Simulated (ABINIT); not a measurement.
# Mg2Si (Fm-3m): changed settings of a GW run in ABINIT, part 2 of 2

What do changed inputs do to GW on Mg2Si (Fm-3m)?

ABINIT 10.8.3; PBE and many-body steps on it, plane waves. Known limits of the many-body steps: not at the basis limit; mesh may overstate the screening; coarse k mesh.

So far. Step 2 (Screening, 4×4×4 mesh, 252 bands, screening to 217.7 eV): Local fields lower ε∞ by 12 %. Step 3 (Base): The gap on the mesh goes from 0.20 eV to 0.65 eV, a correction of +0.45 eV.

## Step 6: Scissors in G

Level of this step: G0W0 on PBE, plane waves, norm-conserving pseudopotentials (ABINIT).

Contents of run.abi:

```
acell 3*1.0 Angstrom
rprim 
  -0.000000000000 3.175000000000 3.175000000000
  3.175000000000 -0.000000000000 3.175000000000
  3.175000000000 3.175000000000 -0.000000000000
ntypat 2
znucl 12 14
natom 3
typat 1 1 2
xred 
  0.250000000000 0.250000000000 0.250000000000
  0.750000000000 0.750000000000 0.750000000000
  0.000000000000 0.000000000000 0.000000000000
pp_dirpath "pseudos"
pseudos "Mg.upf, Si.upf"
ecut 38
ngkpt 4 4 4
nshiftk 1
shiftk 0 0 0
kptopt 1
chksymbreak 0
istwfk *1
occopt 1
irdwfk 1
optdriver 4
nband 252
gwcalctyp 0
ecutsigx 38
symsigma 1
nkptgw 2
kptgw 
  0.0000000000 0.0000000000 0.0000000000
  0.5000000000 0.5000000000 0.0000000000
bdgw 
  10 16
  11 14
ecuteps 8
irdscr 1
ppmodel 1
mbpt_sciss 1.0 eV
indata_prefix "in"
outdata_prefix "out"
tmpdata_prefix "tmp"
```

Command:

```
$ OMP_NUM_THREADS=1 mpirun -n 8 abinit run.abi > log
```

Log:

```text
.Version 10.8.3 of ABINIT. v10.8.2 released Aug 2026.

 Symmetries : space group Fm -3 m (#225); Bravais cF (face-center cubic)
[... echo of the input left out ...]
== DATASET  1 ==================================================================
-   mpi_nproc: 8, omp_nthreads: 1 (-1 if OMP is not activated)

--- !DatasetInfo
iteration_state: {dtset: 1, }
dimensions: {natom: 3, nkpt: 8, mband: 252, nsppol: 1, nspinor: 1, nspden: 1, mpw: 4909, }
cutoff_energies: {ecut:  38.0, pawecutdg:  -1.0, }
electrons: {nelect:   2.40000000E+01, charge:   0.00000000E+00, occopt:   1.00000000E+00, tsmear:   1.00000000E-02, }

 SIGMA: Calculation of the GW corrections

 Based on a program developped by R.W. Godby, V. Olevano, G. Onida, and L. Reining.
 Incorporated in ABINIT by V. Olevano, G.-M. Rignanese, and M. Torrent.
.Using double precision arithmetic ; gwpc =  8

[... cell and pseudopotentials left out ...]
--------------------------------------------------------------------------------

 ==== K-mesh for the wavefunctions ====
 Number of points in the irreducible wedge :     8
[... list of points left out ...]
 Together with 48 symmetry operations and time-reversal symmetry
 yields    64 points in the full Brillouin Zone.

 ==== Q-mesh for screening function ====
 Number of points in the irreducible wedge :     8
[... list of points left out ...]
 Together with 48 symmetry operations and time-reversal symmetry
 yields    64 points in the full Brillouin Zone.

 vcoul_init : cutoff-mode = AUXILIARY_FUNCTION
 q-points for optical limit:   1
     1)      0.000010    0.000020    0.000030
 setmesh: FFT mesh size selected  =    48x   48x   48
          total number of points  =       110592

 Number of electrons calculated from density =   24.0000; Expected =   24.0000
[...]
max omega for Sigma on real axis  [eV]           0.00
 zcut for avoiding poles [eV]                     0.10
 scissor energy [eV]                              1.00

 EPSILON^-1 parameters (SCR file):
 dimension of the eps^-1 matrix on file            459
 dimension of the eps^-1 matrix used               459
 number of plane-waves for wavefunctions          4909
 number of bands                                   252
 number of q-points in IBZ                           8
 number of frequencies                               2
 number of real frequencies                          1
 number of imag frequencies                          1

 matrix elements of self-energy operator (all in [eV])

 Perturbative Calculation

--- !SelfEnergy_ee
iteration_state: {dtset: 1, }
kpoint     : [   0.000,    0.000,    0.000, ]
spin       : 1
KS_gap     :    1.861
QP_gap     :    2.466
Delta_QP_KS:    0.605
data: !SigmaeeData |
     Band     E0 <VxcDFT>   SigX SigC(E0)      Z dSigC/dE  Sig(E)    E-E0       E
       10   4.112 -10.076 -11.371   0.576   0.759  -0.318 -10.622  -0.546   3.567
       11   4.112 -10.076 -11.371   0.576   0.759  -0.318 -10.622  -0.546   3.567
       12   4.112 -10.076 -11.371   0.576   0.759  -0.318 -10.622  -0.546   3.567
[...]
--- !SelfEnergy_ee
iteration_state: {dtset: 1, }
kpoint     : [   0.500,    0.500,    0.000, ]
spin       : 1
KS_gap     :    2.150
QP_gap     :    2.696
Delta_QP_KS:    0.546
data: !SigmaeeData |
     Band     E0 <VxcDFT>   SigX SigC(E0)      Z dSigC/dE  Sig(E)    E-E0       E
[...]
13   4.315  -7.735  -4.391  -3.617   0.780  -0.282  -7.728   0.007   4.322
       14   4.520  -9.451  -5.929  -3.595   0.773  -0.293  -9.280   0.171   4.691

== END DATASET(S) ==============================================================
================================================================================

 -outvars: echo values of variables after computation  --------
           etotal      0.0000000000E+00
            nband         252
             nkpt           8
          spgroup         225
 [... the other variables as echoed above ...]

 Calculation completed.
```

The job ended after 36 s (8 MPI ranks of Arm Neoverse V2, shared host; peak memory 3.4 GiB; 4.2 min of CPU time).

Numbers from this step:

```yaml
g0w0_gap_on_the_points_computed: 0.7550 eV
starting_gap_on_the_mesh: 0.2028 eV
k_of_the_valence_top: 0, 0, 0
k_of_the_conduction_bottom: 0.5, 0.5, 0
z_at_the_valence_top: 0.759
z_at_the_conduction_bottom: 0.78
least_direct_g0w0_gap_on_the_computed_points: 2.466 eV
```

## Step 7: Broadening of the poles

Changes to run.abi since step 6:

```diff
@@ -39,3 +39,3 @@
 ppmodel 1
-mbpt_sciss 1.0 eV
+zcut 0.01 eV
 indata_prefix "in"
```

Log:

```text
.Version 10.8.3 of ABINIT. v10.8.2 released Aug 2026.

 Symmetries : space group Fm -3 m (#225); Bravais cF (face-center cubic)
[... echo of the input left out ...]
== DATASET  1 ==================================================================
-   mpi_nproc: 8, omp_nthreads: 1 (-1 if OMP is not activated)

--- !DatasetInfo
iteration_state: {dtset: 1, }
dimensions: {natom: 3, nkpt: 8, mband: 252, nsppol: 1, nspinor: 1, nspden: 1, mpw: 4909, }
cutoff_energies: {ecut:  38.0, pawecutdg:  -1.0, }
[...]
Band     E0 <VxcDFT>   SigX SigC(E0)      Z dSigC/dE  Sig(E)    E-E0       E
[...]
13   4.315  -7.735  -4.391  -3.567   0.777  -0.287  -7.908  -0.173   4.142
       14   4.520  -9.451  -5.929  -3.535   0.770  -0.300  -9.461  -0.010   4.510

== END DATASET(S) ==============================================================
================================================================================

 -outvars: echo values of variables after computation  --------
           etotal      0.0000000000E+00
            nband         252
             nkpt           8
          spgroup         225
 [... the other variables as echoed above ...]

 Calculation completed.
```

The job ended after 40 s (8 MPI ranks; peak memory 3.4 GiB; 4.6 min of CPU time).

Numbers from this step:

```yaml
g0w0_gap_on_the_points_computed: 0.6520 eV
starting_gap_on_the_mesh: 0.2028 eV
k_of_the_valence_top: 0, 0, 0
k_of_the_conduction_bottom: 0.5, 0.5, 0
least_direct_g0w0_gap_on_the_computed_points: 2.344 eV
```

Against G0W0 in ABINIT (4×4×4 mesh, 252 bands, screening to 217.7 eV, Godby-Needs plasmon pole), the gap moves by +0.000 eV.

## Step 8: Contour deformation on a plasmon-pole file

Changes to run.abi since step 7:

```diff
@@ -26,3 +26,3 @@
 nband 252
-gwcalctyp 0
+gwcalctyp 2
 ecutsigx 38
@@ -38,4 +38,2 @@
 irdscr 1
-ppmodel 1
-zcut 0.01 eV
 indata_prefix "in"
```

Log:

```text
.Version 10.8.3 of ABINIT. v10.8.2 released Aug 2026.

 Symmetries : space group Fm -3 m (#225); Bravais cF (face-center cubic)
================================================================================
 Values of the parameters that define the memory need of the present run
     intxc =       0    ionmov =       0      iscf =       7    lmnmax =       6
     lnmax =       6     mgfft =      48  mpssoang =       3    mqgrid =    3001
     natom =       3  nloc_mem =       1    nspden =       1   nspinor =       1
    nsppol =       1      nsym =      48    n1xccc =    2501    ntypat =       2
    occopt =       1   xclevel =       2
-    mband =         252        mffmem =           1         mkmem =           1
       mpw =        4909          nfft =      110592          nkpt =           8
================================================================================
  Rough estimation (10% accuracy) of disk space for files :
================================================================================

--------------------------------------------------------------------------------
------------- Echo of variables that govern the present computation ------------
--------------------------------------------------------------------------------
 -outvars: echo values of preprocessed input variables --------
            acell      1.8897261259E+00  1.8897261259E+00  1.8897261259E+00 Bohr

             bdgw          10      16      11      14
      chksymbreak           0
             ecut      3.80000000E+01 Hartree
          ecuteps      8.00000000E+00 Hartree
         ecutsigx      3.80000000E+01 Hartree
          ecutwfn      3.80000000E+01 Hartree
-          fftalg         312
        gwcalctyp           2
           irdscr           1
[...]
setmesh: FFT mesh size selected  =    48x   48x   48
          total number of points  =       110592

 Number of electrons calculated from density =   24.0000; Expected =   24.0000
 average of density, n =  0.055559
 r_s =    1.6257
 omega_plasma =   22.7370 [eV]

 === KS Band Gaps ===
  >>>> For spin  1
   Minimum direct gap =   1.8612 [eV], located at k-point      :   0.0000  0.0000  0.0000
   Fundamental gap    =   0.2028 [eV], Top of valence bands at :   0.0000  0.0000  0.0000
                                       Bottom of conduction at :   0.5000  0.5000  0.0000
 SIGMA fundamental parameters:
 CONTOUR DEFORMATION
 number of plane-waves for SigmaX                 4909
 number of plane-waves for SigmaC and W            459
 number of plane-waves for wavefunctions          4909
 number of bands                                   252
 number of independent spin polarizations            1
 number of spinorial components                      1
 number of k-points in IBZ                           8
 number of q-points in IBZ                           8
 number of symmetry operations                      48
 number of k-points in BZ                           64
 number of q-points in BZ                           64
 number of frequencies for dSigma/dE                 9
 frequency step for dSigma/dE [eV]                0.25
 number of omega for Sigma on real axis              0
 max omega for Sigma on real axis  [eV]           0.00
 zcut for avoiding poles [eV]                     0.10

 EPSILON^-1 parameters (SCR file):
 dimension of the eps^-1 matrix on file            459
 dimension of the eps^-1 matrix used               459
 number of plane-waves for wavefunctions          4909
 number of bands                                   252
 number of q-points in IBZ                           8
 number of frequencies                               2
 number of real frequencies                          1
 number of imag frequencies                          1

 matrix elements of self-energy operator (all in [eV])

 Perturbative Calculation

--- !ERROR
message: |
    Fatal error

--- !ERROR
message: |
    Fatal error

--- from the log ---
Fatal error
```

Run time: 3.3 s. Hardware: 8 MPI ranks; peak memory 1.8 GiB.

The run stopped with an error after 3.3 s.

The fault put into this input: contour deformation on a plasmon-pole file.

## Step 9: More bands than the file holds

Changes to run.abi since step 8:

```diff
@@ -25,4 +25,4 @@
 optdriver 4
-nband 252
-gwcalctyp 2
+nband 756
+gwcalctyp 0
 ecutsigx 38
@@ -38,2 +38,3 @@
 irdscr 1
+ppmodel 1
 indata_prefix "in"
```

Log:

```text
.Version 10.8.3 of ABINIT. v10.8.2 released Aug 2026.

 Symmetries : space group Fm -3 m (#225); Bravais cF (face-center cubic)
================================================================================
 Values of the parameters that define the memory need of the present run
     intxc =       0    ionmov =       0      iscf =       7    lmnmax =       6
     lnmax =       6     mgfft =      48  mpssoang =       3    mqgrid =    3001
     natom =       3  nloc_mem =       1    nspden =       1   nspinor =       1
    nsppol =       1      nsym =      48    n1xccc =    2501    ntypat =       2
    occopt =       1   xclevel =       2
-    mband =         756        mffmem =           1         mkmem =           1
       mpw =        4909          nfft =      110592          nkpt =           8
================================================================================
  Rough estimation (10% accuracy) of disk space for files :
================================================================================

--------------------------------------------------------------------------------
------------- Echo of variables that govern the present computation ------------
--------------------------------------------------------------------------------
 -outvars: echo values of preprocessed input variables --------
            acell      1.8897261259E+00  1.8897261259E+00  1.8897261259E+00 Bohr

             bdgw          10      16      11      14
      chksymbreak           0
             ecut      3.80000000E+01 Hartree
          ecuteps      8.00000000E+00 Hartree
         ecutsigx      3.80000000E+01 Hartree
          ecutwfn      3.80000000E+01 Hartree
-          fftalg         312
           irdscr           1
           irdwfk           1

[...]
SIGMA: Calculation of the GW corrections

 Based on a program developped by R.W. Godby, V. Olevano, G. Onida, and L. Reining.
 Incorporated in ABINIT by V. Olevano, G.-M. Rignanese, and M. Torrent.
.Using double precision arithmetic ; gwpc =  8

 Real(R)+Recip(G) space primitive vectors, cartesian coordinates (Bohr,Bohr^-1):
 R(1)=  0.0000000  5.9998804  5.9998804  G(1)= -0.0833350  0.0833350  0.0833350
 R(2)=  5.9998804  0.0000000  5.9998804  G(2)=  0.0833350 -0.0833350  0.0833350
 R(3)=  5.9998804  5.9998804  0.0000000  G(3)=  0.0833350  0.0833350 -0.0833350
 Unit cell volume ucvol=  4.3197418E+02 bohr^3
 Angles (23,13,12)=  6.00000000E+01  6.00000000E+01  6.00000000E+01 degrees

--- Pseudopotential description ------------------------------------------------
- Mg Generated using ONCVPSP code by D. R. Hamann
- 12.00000  10.00000  171031                  znucl, zion, pspdat
12 -101130 1 -1 1510                          pspcod,pspxc,lmax,lloc,mmax
     nproj     2     2     0
  pspatm : epsatm=    9.22893308
         --- l  ekb(1:nproj) -->
[...]
pspatm: atomic psp has been read  and splines computed

- Si Generated using ONCVPSP code by D. R. Hamann
- 14.00000   4.00000  171031                  znucl, zion, pspdat
12 -101130 2 -1 1510                          pspcod,pspxc,lmax,lloc,mmax
     nproj     2     2     2
  pspatm : epsatm=    9.34321561
         --- l  ekb(1:nproj) -->
[...]
1    2.571282    0.578307
             2   -2.427311   -0.488097
 pspatm: atomic psp has been read  and splines computed

   6.67225963E+02                                ecore*ucvol(ha*bohr**3)
--------------------------------------------------------------------------------

--- !ERROR
message: |
    Number of bands stored WFK file is less than required.
    WFK mband: 260, self-energy nband: 756

--- !ERROR
message: |
    Number of bands stored WFK file is less than required.
    WFK mband: 260, self-energy nband: 756

--- from the log ---
Number of bands stored WFK file is less than required.
    WFK mband: 260, self-energy nband: 756
```

Elapsed: 1.9 s, on 8 MPI ranks; peak memory 0.06 GiB.

The run stopped with an error after 1.9 s.

The program's words: Number of bands stored WFK file is less than required. WFK mband: 260, self-energy nband: 756

The fault put into this input: more bands than the file holds.

## Step 10: The runs together

Times are wall times on 8 MPI ranks of Arm Neoverse V2, shared host, good to a factor of about two. A run's time includes the screening step that it read.

```tsv
run	mesh	bands	screening cutoff (eV)	DFT gap (eV)	gap on the mesh (eV)	direct (eV)	ε∞ used	time
base	4×4×4	252	217.7	0.203	0.652	2.344	27.73	2.1 min
smaller part of the screening matrix	4×4×4	252	108.8	0.203	0.621	2.347	27.73	1.7 min
fewer bands in the self-energy	4×4×4	22	217.7	0.203	0.292	2.320	27.73	99 s
scissors in G	4×4×4	252	217.7	0.203	0.755	2.466	27.73	2.1 min
broadening of the poles	4×4×4	252	217.7	0.203	0.652	2.344	27.73	2.2 min
```

## Step 11: Outcome

- base: 0.652 eV
- smaller part of the screening matrix: 0.621 eV
- fewer bands in the self-energy: 0.292 eV
- scissors in G: 0.755 eV
- broadening of the poles: 0.652 eV
- known limits: not at the basis limit; mesh may overstate the screening; coarse k mesh

**Reading.** Smaller part of the screening matrix: −0.031 eV against base (keys changed: ecuteps). Fewer bands in the self-energy: −0.360 eV against base (keys changed: nband). Scissors in G: +0.103 eV against base (keys changed: mbpt_sciss). Broadening of the poles: no change against base (keys changed: zcut). Bands and cutoff are finite, so the gap is not at the basis limit. The miss can reach some tenths of an eV and take either sign; the mesh is an error of its own. In the G0W0 runs levels were corrected at 2 k points alone, so a gap called «on the mesh» is the least over those, and an edge elsewhere would be missed. The 4×4×4 mesh is coarse for this cell, which bears on the long-range parts of exchange and screening. For the PBE start: The RPA ε∞ on this mesh reaches over 25; with a narrow direct gap a coarse mesh can overstate it, and the correction is then too small.

[Paths, hosts, dates, memory and timing lines, banners, echoed tables and standing remarks are left out of the program output.]

[Logs are printed without paths, hosts, clocks, repeated set-up lines and the standing remarks that a program may print on its own settings, such as how far it seeks lower states.]

[Runs of the session that timed out or met a known fault of the program may be left out.]

[Hosts, paths, dates, database ids (printed as entryN), source tags and the programs' standing remarks are cut or masked in the printed files.]

[G0W0 gaps are taken among the corrected bands and points alone; a level outside them can change the order at an edge.]

[Where the unnamed code stands beside ABINIT at settings called matched, ABINIT's density can come from a denser mesh and the files from another edition; pairs whose starting gaps differed by over 0.03 eV were left out, so agreement reads better than it is.]
